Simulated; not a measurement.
## LiTaF6 (R-3):H_i (+1), local modes and isotope shifts

Aim: the vibrational modes that H_i brings to LiTaF6 (R-3) at charge +1. Model: a cell of 64 host atoms with 1 H put in, relaxed beforehand.

Main program and level: unnamed code; plane-wave PAW DFT, PBEsol; finite-displacement force constants among the atoms nearest to a defect, the others at rest.

## (1) Set-up

The cell holds 65 atoms: 8 Li, 8 Ta, 48 F and 1 H. Cell: a = 11.134 Å, b = 11.134 Å, c = 11.134 Å, α = 60.0°, β = 60.0°, γ = 60.0°. It derives from LiTaF6 (space group R-3). Nearest the centre at fractional (0.313, 0.606, 0.767): H65 at 0.91 Å, F31 at 1.20 Å, F27 at 1.58 Å, Li25 at 1.80 Å, F32 at 1.86 Å, F29 at 2.88 Å, F30 at 3.11 Å, Ta58 at 3.14 Å. The cell carries charge +1.

The cell's shortest repeat is 11.1 Å.

## (2) Vibrational modes, charge +1

Forces under small displacements give the force constants. A mode that lives on the defect needs only the atoms around it, at up to six displacements each.

The 5 atoms nearest to the defect's starting centre are displaced in turn, the others stay at rest.

phon.qp1/input.yaml reads:

```yaml
crystal:
  lattice:
    - [5.56337654, 3.21201698, 9.09339948]
    - [-5.56337654, 3.21201698, 9.09339948]
    - [0.0, -6.42403385, 9.09339952]
  atoms:
    - { symbol: Li, position: [0.24545858375, 0.24887209738, 0.24919885076] }
    - { symbol: Ta, position: [-0.00686862955, 0.00555952224, 0.00468880169] }
    - { symbol: F, position: [0.37078737324, 0.11841913831, 0.38246011245] }
    - { symbol: F, position: [0.12650531409, 0.38134259928, 0.37425138318] }
    - { symbol: F, position: [0.38655741219, 0.37228359071, 0.113102146] }
    - { symbol: F, position: [0.12342947584, 0.38789516342, 0.11380605958] }
    - { symbol: F, position: [0.372955947, 0.11388864412, 0.12617598752] }
    - { symbol: F, position: [0.10738495623, 0.1330491508, 0.37299610439] }
    - { symbol: Li, position: [0.24586201782, 0.24800593995, 0.75529991828] }
    - { symbol: Ta, position: [-0.00867779676, 0.00770881328, 0.4938446053] }
    - { symbol: F, position: [0.37462156403, 0.11435684902, 0.88452949485] }
    - { symbol: F, position: [0.12331965865, 0.38656674835, 0.87426440956] }
    - { symbol: F, position: [0.38890713046, 0.37025578753, 0.63023285199] }
    - { symbol: F, position: [0.12717465661, 0.38307265957, 0.61668998113] }
    - { symbol: F, position: [0.37329050143, 0.12197665975, 0.62292805402] }
    - { symbol: F, position: [0.11172318303, 0.1284668538, 0.881844201] }
    - { symbol: Li, position: [0.23538505175, 0.7636441371, 0.25096984363] }
    - { symbol: Ta, position: [-0.00134468001, 0.50615198383, -0.00329943701] }
    - { symbol: F, position: [0.37947810705, 0.61590309072, 0.40032703703] }
    - { symbol: F, position: [0.12935967879, 0.87369255477, 0.38833568855] }
    - { symbol: F, position: [0.38149528119, 0.867106669, 0.12374769391] }
    - { symbol: F, position: [0.09693087988, 0.90485827477, 0.14011211214] }
    - { symbol: F, position: [0.35963490105, 0.63542096726, 0.0875160906] }
    - { symbol: F, position: [0.12552712192, 0.62318969774, 0.37419069391] }
    - { symbol: Li, position: [0.2048655343, 0.79464796282, 0.75451572744] }
    - { symbol: Ta, position: [0.00449655456, 0.50056591889, 0.49717201712] }
    - { symbol: F, position: [0.4075207018, 0.58670268352, 0.84761165475] }
    - { symbol: F, position: [0.13327223943, 0.86553260077, 0.90469222995] }
    - { symbol: F, position: [0.36882463368, 0.87956152584, 0.62797539484] }
    - { symbol: F, position: [0.10019623053, 0.90363555246, 0.62660048921] }
    - { symbol: F, position: [0.38873092702, 0.60865849907, 0.64280012616] }
    - { symbol: F, position: [0.11472933997, 0.63444922073, 0.87389973562] }
    - { symbol: Li, position: [0.7552638902, 0.24354844813, 0.24520339187] }
    - { symbol: Ta, position: [0.49784441889, -0.00567194465, 0.00356753325] }
    - { symbol: F, position: [0.88349133334, 0.11083258733, 0.36170993408] }
    - { symbol: F, position: [0.63589028993, 0.36355085792, 0.3872566834] }
    - { symbol: F, position: [0.88051916497, 0.38178355137, 0.11856944268] }
    - { symbol: F, position: [0.60490447567, 0.39816699861, 0.13685119405] }
    - { symbol: F, position: [0.85304718253, 0.14555072138, 0.10298680938] }
    - { symbol: F, position: [0.61218359038, 0.12320772606, 0.37810923588] }
    - { symbol: Li, position: [0.75992530769, 0.23869330038, 0.75218319396] }
    - { symbol: Ta, position: [0.49259353447, 0.00030057448, 0.50258374675] }
    - { symbol: F, position: [0.89542702804, 0.10011829118, 0.86445610538] }
    - { symbol: F, position: [0.64391042119, 0.35810900266, 0.89353038913] }
    - { symbol: F, position: [0.88732347192, 0.37545980722, 0.61945728876] }
    - { symbol: F, position: [0.61914837712, 0.38287740433, 0.6362213704] }
    - { symbol: F, position: [0.8569665917, 0.13803249043, 0.60438705061] }
    - { symbol: F, position: [0.61680481384, 0.11768752551, 0.88391160811] }
    - { symbol: Li, position: [0.750634465, 0.75281795801, 0.25065699171] }
    - { symbol: Ta, position: [0.5082421415, 0.49058467701, 0.00059736495] }
    - { symbol: F, position: [0.88161906477, 0.62083258353, 0.377777223] }
    - { symbol: F, position: [0.61278753531, 0.87596267971, 0.38492747672] }
    - { symbol: F, position: [0.87298823201, 0.88418550666, 0.12695226886] }
    - { symbol: F, position: [0.61823183006, 0.87436280562, 0.12542103094] }
    - { symbol: F, position: [0.87648531267, 0.6248429476, 0.12003450035] }
    - { symbol: F, position: [0.62403769781, 0.61391194522, 0.38820109385] }
    - { symbol: Li, position: [0.75010841706, 0.75325645881, 0.74465493022] }
    - { symbol: Ta, position: [0.51437615811, 0.48425932511, 0.50233602867] }
    - { symbol: F, position: [0.8762447719, 0.6237118311, 0.87719962644] }
    - { symbol: F, position: [0.62038019843, 0.87577747431, 0.879982209] }
    - { symbol: F, position: [0.87459320982, 0.88301989969, 0.61620430101] }
    - { symbol: F, position: [0.6151161135, 0.87991514148, 0.62200370443] }
    - { symbol: F, position: [0.88151461364, 0.62219275189, 0.61775821711] }
    - { symbol: F, position: [0.61880847516, 0.61949850066, 0.87112286619] }
    - { symbol: H, position: [0.41125783271, 0.58468179528, 0.7410439368] }
  host:
    repeats: [2, 2, 2]
    atoms:
      - { symbol: Li, position: [0.5, 0.5, 0.5] }
      - { symbol: Ta, position: [0.0, 0.0, 0.0] }
      # ... 6 more atoms of the perfect host
total_charge: 1
basis:
  ecutwfc: 420
  xc_grid: 2
hamiltonian:
  xc: pbesol
kpoints:
  mp_grid: { grid: [1, 1, 1] }
scf:
  occupations: { method: fermi_dirac, width: 0.01 }
  max_iter: 80
output: {}
checkpoint:
  read: "../qp1.relax_smeared.run"
  write: "../phon.qp1.run"
  compress: false
  write_wavefunctions: false
  write_every: 100000
phonons:
  supercell: [1, 1, 1]
  displaced_sites: [24, 26, 30, 31, 64]
```

The run is started by

```sh
$ dft run input.yaml --threads 4 --pin off --max-ram 7536MiB --backend cpu --events-out ev --progress --plain --runs-dir out
```

Numbers of over 12 decimals in the logs are rounded to 6 here.

What it wrote:

```text
[... repeated set-up lines and file paths are left out, and long positions are rounded to six places ...]
Engine: dft, aarch64-unknown-linux-gnu
Pseudopotentials: kind: paw
Pseudopotential: Li, paw, valence charge 3, recommended cutoff 420 eV (normal), Li.paw
Pseudopotential: Ta, paw, valence charge 13, recommended cutoff 420 eV (normal), Ta.paw
Pseudopotential: F, paw, valence charge 7, recommended cutoff 420 eV (normal), F.paw
Pseudopotential: H, paw, valence charge 1, recommended cutoff 420 eV (normal), H.paw
Functional definition: PBEsol
  exchange = pbesol_x
  correlation = pbesol_c
Crystal: 65 atoms, lattice volume = 974.976 Å³
Basis set: ecut = 420 eV, 19063 PW (Γ), exchange–correlation on 150×150×150 points (8 copies of the dense FFT grid, shifted against one another)
Bands: 297, of which v1, the nominal top of the filled ones, is band 232 counted from 1 (231 counted from 0)
Symmetry: 1 space group operations
k-points: 1
Non-local potential: Li, projectors of the file, l = 0: 3, l = 1: 2, l = 2: 1
Non-local potential: Ta, projectors of the file, l = 0: 3, l = 1: 2, l = 2: 2, l = 3: 1
Non-local potential: F, projectors of the file, l = 0: 2, l = 1: 2, l = 2: 1
Non-local potential: H, projectors of the file, l = 0: 2, l = 1: 1
PAW form: soft (Blöchl's): semilocal exchange-correlation on the pseudo side does not see the compensation charge
PAW frozen core: Ta, regenerated for the run's functional, and the local potential with it (the file was generated under x = pbe(κ = 0.804, μ = 0.219515), c = pbe(β = 0.066725))
PAW frozen core: F, regenerated for the run's functional, and the local potential with it (the file was generated under x = pbe(κ = 0.804, μ = 0.219515), c = pbe(β = 0.066725))
PAW one-centre angular grid: Li, 110 points (default); XC on 64 Gauss nodes
PAW one-centre angular grid: Ta, 590 points (default); XC on 64 Gauss nodes
PAW one-centre angular grid: F, 110 points (default); XC on 64 Gauss nodes
PAW one-centre angular grid: H, 110 points (default); XC on 64 Gauss nodes
Initial density: read from a saved state, or passed on in memory by an earlier SCF of this step, an earlier step, the calling program or the single point that the run made first
Initial wavefunctions: those read from a saved state, or passed on in memory by an earlier step or the calling program
Functional: x = pbesol(κ = 0.804, μ = 0.123457), c = pbesol(β = 0.046)
iter 1 solved again at ethr=1.81e-11 eV; its pass at ethr=3.10e-3 eV (dr2=8.41e-8 eV) is discarded
SCF iter   1: F=—  HF=-118589.187406 eV  |F-HF|=—  |Δ(HF+E_count)|=         —  Δρ=3.64e-6  dr2=8.39e-8  ethr=1.81e-11  ⟨swp⟩=2.0  Hψ=830  notcnv=0
preconditioner: auto → Resta (q_TF=auto, 2.411 Å⁻¹)  ε∞=3.2  [insulator: Δε(μ)=5.665 eV  Ē_g=15.751 eV  σ=0.010 eV  W_gap=1.00  n_scr=258 (ndim 8)  ℏωp=23.3 eV  f_vac=0.284  D(μ)=0.00/eV (n_scr^D=0)  ε∞_Penn≈3.2]
SCF iter   2: F=—  HF=-118589.187406 eV  |F-HF|=—  |Δ(HF+E_count)|=   8.69e-9  Δρ=1.17e-6  dr2=1.19e-8  ethr=1.81e-11  ⟨swp⟩=3.0  Hψ=497  notcnv=0
SCF iter   3: F=—  HF=-118589.187406 eV  |F-HF|=—  |Δ(HF+E_count)|=   2.50e-9  Δρ=5.69e-7  dr2=4.39e-9  ethr=2.56e-12  ⟨swp⟩=2.0  Hψ=476  notcnv=0
SCF iter   4: F=—  HF=-118589.187406 eV  |F-HF|=—  |Δ(HF+E_count)|=   4.22e-9  Δρ=5.00e-7  dr2=1.73e-9  ethr=1.00e-12  ⟨swp⟩=2.0  Hψ=518  notcnv=0
SCF iter   5: F=-118589.187406 eV  HF=-118589.187406 eV  |F-HF|=1.46e-11  |Δ(HF+E_count)|=  7.28e-11  Δρ=7.79e-8  dr2=5.21e-11  ethr=1.00e-12  ⟨swp⟩=4.0  Hψ=1132  notcnv=0
SCF 1 converged in 5 iterations: F = -118589.187406 eV  dr2 = 5.21e-11
[...]
SCF 2 converged in 8 iterations: F = -118589.187398 eV  dr2 = 3.60e-12
[...]
SCF 3 converged in 7 iterations: F = -118589.187397 eV  dr2 = 1.16e-12
[...]
SCF 4 converged in 10 iterations: F = -118589.187362 eV  dr2 = 1.61e-12
[...]
SCF 5 converged in 7 iterations: F = -118589.187354 eV  dr2 = 2.44e-12
[...]
SCF 6 converged in 10 iterations: F = -118589.187380 eV  dr2 = 4.64e-13
[...]
SCF 7 converged in 7 iterations: F = -118589.187377 eV  dr2 = 1.43e-12
[...]
SCF 8 converged in 9 iterations: F = -118589.187398 eV  dr2 = 4.11e-12
[...]
SCF 9 converged in 7 iterations: F = -118589.187394 eV  dr2 = 1.43e-12
[...]
SCF 10 converged in 9 iterations: F = -118589.187394 eV  dr2 = 4.45e-12
[...]
SCF 11 converged in 7 iterations: F = -118589.187400 eV  dr2 = 1.52e-12
[...]
SCF 12 converged in 9 iterations: F = -118589.187394 eV  dr2 = 3.67e-12
[...]
SCF 13 converged in 7 iterations: F = -118589.187394 eV  dr2 = 1.12e-12
[...]
SCF 14 converged in 9 iterations: F = -118589.187379 eV  dr2 = 1.97e-12
[...]
SCF 27 converged in 7 iterations: F = -118589.187393 eV  dr2 = 1.31e-12
[...]
SCF 28 converged in 10 iterations: F = -118589.187388 eV  dr2 = 1.21e-12
[...]
SCF 29 converged in 7 iterations: F = -118589.187389 eV  dr2 = 1.86e-12
[...]
SCF 30 converged in 10 iterations: F = -118589.187385 eV  dr2 = 1.68e-12
[...]
SCF 31 converged in 7 iterations: F = -118589.187381 eV  dr2 = 1.81e-12
SCF converged after 5 iterations
Free energy (F): -118589.187406 eV
Harris-Foulkes:  -118589.187406 eV  (|F-HF|=1.46e-11)
Internal energy: -118589.187406 eV  (E = F + TS)
E sigma→0 (E₀):  -118589.187406 eV
Fermi energy:    2.122799 eV
--- Per-component energies (eV) ---
  E_band       = -6079.875496
  E_kinetic    = 12932.756510
  E_local      = -47596.036029  (includes V_loc(G=0)·N_el)
  E_nonlocal   = 3410.456451
  E_hartree    = 17955.111401
  E_xc         = -5563.324330
  E_vxc        = -6564.105023  (∫ρ·V_xc dr)
  E_paw        = -75632.631072  (= ΣΔE_a)
  E_vpaw       = -4173.268537  (= ΣTr[D̂ρ^β])
  E_aug_tail   = 0.098536  (compensation charges beyond the density's cutoff)
  E_ewald      = -24099.365292
  E_core_change = 3.746418  (= ΣΔE_core)
  E_smearing   = -0.000000  (= −TS)
  E_closure    = 0.000000  (closes the sum)
  E_deformation_potential = 9.866032  (in the stress; not in F)
  Σ components = -118589.187406   (vs F -118589.187406, Δ=0.00e0)
--- Forces (eV/Å), atoms counted from 1 ---
  atom   1  Li    -0.00060040    -0.00056610     0.00040851
  atom   2  Ta    -0.00119090     0.00135453    -0.00187476
  [... 22 atoms left out ...]
  atom  25  Li     0.00074892    -0.00112839     0.00006398
  [... 1 atom left out ...]
  atom  27  F      0.00034567     0.00025704    -0.00062014
  atom  28  F     -0.00037130     0.00038957     0.00089814
  atom  29  F      0.00041506     0.00131918     0.00037533
  atom  30  F     -0.00085524     0.00089388    -0.00053475
  atom  31  F      0.00059727    -0.00001134    -0.00095360
  atom  32  F      0.00024796     0.00150626     0.00066367
  [... 13 atoms left out ...]
  atom  46  F     -0.00011123     0.00047792    -0.00136739
  [... 11 atoms left out ...]
  atom  58  Ta     0.00023005    -0.00008770     0.00113116
  [... 6 atoms left out ...]
  atom  65  H     -0.00218236    -0.00014741     0.00082155
  max |Σ_I F_I| component: 9.51e-6 eV/Å
--- Band table (eV) ---
  k-point 0: bands = ["-67.5780", "-67.4557", "-67.0861", "-67.0500", [... 289 left out ...] "12.3334", "12.3364", "12.3496", "12.4511"]
--- Phonons: 30 displaced members + reference (amplitude 0.0025 Å, Σ member SCF iterations 247) ---
  symmetry images taken by strict's conditions (phonons.symmetry_images: auto; settled by no image being taken that strict refuses)
  force constants formed among 5 of 65 sites (Li 24, F 26, F 30, F 31, H 64); the other 60 at rest. The modes move the named sites alone.
  the frequencies, the zero-point energy and the sums are of the block with the acoustic sum rule laid on its rows. Row sums over every site: 2.8e-4 eV/Å² at the most
  transpose residual: 1.4e-4 eV/Å²
  largest component of a force at the reference: 2.2e-3 eV/Å on a named site, 3.2e-3 eV/Å on a site at rest
  frequencies among the named sites at Γ of the cell (cm⁻¹): 147.83 159.23 184.50 190.25 191.89 269.53 274.73 339.48 348.78 431.95 552.66 677.86 960.02 1247.57 1635.87
  unstable modes among the named sites: 0
  frequencies as built, with no sum rule (cm⁻¹): 147.82 159.23 184.50 190.25 191.89 269.54 274.73 339.49 348.79 431.96 552.66 677.86 960.01 1247.56 1635.87
  zero-point energy: 0.471894 eV/cell   skipped modes (ω ≤ 0): 0
  not written: the harmonic force-constant file, the file of eigenvectors (these modes' are written with the force constants), the density of states and the dispersion, which are of every site
```

Elapsed: 3.2 min, on 4 threads of Arm Neoverse V2, shared host; peak memory 1.2 GiB; 12 min of CPU time.

Frequencies (cm⁻¹): 148, 159, 184, 190, 192, 270, 275, 339, 349, 432, 553, 678, 960, 1248, 1636.

The highest modes, neighbours within 0.3 cm⁻¹ together, with the atoms that hold the largest share of the mass-weighted motion:

| mode (cm⁻¹) | modes | mostly on | share |
| --- | --- | --- | --- |
| 1636 | 1 | H65 | 0.97 |
| 1248 | 1 | H65 | 0.96 |
| 960 | 1 | H65 | 0.97 |
| 678 | 1 | 2 F atoms | 0.97 |
| 553 | 1 | F32 | 0.99 |
| 432 | 1 | Li25 | 0.99 |
| 349 | 1 | 2 F atoms | 0.90 |
| 339 | 1 | Li25 | 0.88 |
| 275 | 1 | 2 F atoms | 0.96 |
| 270 | 1 | Li25 | 0.99 |
| 192 | 1 | 3 F atoms | 0.99 |
| 190 | 1 | F32 | 0.92 |

Displacements in the mode at 1636 cm⁻¹, the longest set to 1:

```
atom      x      y      z
 H65   0.22  -0.57   0.79
 F31  -0.02   0.02  -0.02
```

The same force constants with one atom's mass changed (harmonic; one of equivalent atoms and modes; a selection: the three modes with most weight on each atom were tried, and rows pass where the shift fits the atom's share). 0.113 u is the muon, whose zero-point motion makes the harmonic value poor.

```
atom  mass (u)  new mass (u)  mode (cm⁻¹)  with the new mass (cm⁻¹)  old over new
 H65     1.008         0.113         1636                      4820         0.339
 H65     1.008         0.113         1248                      3663         0.341
 H65     1.008         0.113          960                      2819         0.341
 H65     1.008         2.014         1636                      1175         1.392
 H65     1.008         2.014         1248                       900         1.386
 H65     1.008         2.014          960                       691         1.388
 H65     1.008         3.016         1636                       979         1.672
 H65     1.008         3.016         1248                       754         1.654
 H65     1.008         3.016          960                       578         1.661
Li25     6.940         6.015          432                       464         0.931
```

## (3) Summary of results

```json
{
 "atoms displaced": "5",
 "highest modes": "1636, 1248, 960, 678 cm⁻¹",
 "highest mode lies on": "H65, share 0.97"
}
```

The highest mode among the displaced atoms lies at 1636 cm⁻¹, with a share of 0.97 on H65. More than 3 % above the host's highest zone-centre mode (698 cm⁻¹, from a linear-response run of the host's unit cell, which may be at another functional or a lower cutoff, so it is good to some per cent) lie 1636 cm⁻¹ (H65), 1248 cm⁻¹ (H65), 960 cm⁻¹ (H65). A mode above the host's spectrum can't spread into the crystal, and holding atoms can only lower the highest mode, so that one is local unless the host has higher modes off the zone centre. In the relaxed cell the nearest neighbours of H65 are F31 at 1.12 Å, F27 at 1.18 Å and Li25 at 2.32 Å. Deuterium moves the 1636 cm⁻¹ mode to 1175 cm⁻¹, a ratio of 1.392 against √2 = 1.414 for a hydrogen on a fixed wall. These values are harmonic: anharmonicity lowers a free stretch of hydrogen by some per cent, and for hydrogen in a short hydrogen bond or a bridge it is much larger. Limits: harmonic modes at zero temperature, the far atoms held, one cell of 65 atoms sampled at the zone centre, and PBEsol's own bond lengths, which move frequencies by a few per cent.

[Logs are printed without paths, hosts, clocks, repeated set-up lines and the standing remarks that a program may print on its own settings, such as how far it seeks lower states.]

[Hosts, paths, dates, database ids (printed as entryN), source tags and the programs' standing remarks are cut or masked in the printed files.]

[For some hosts the program warned that the k-mesh of the response run may be too coarse for force constants and the static dielectric constant; such warnings are not shown here.]
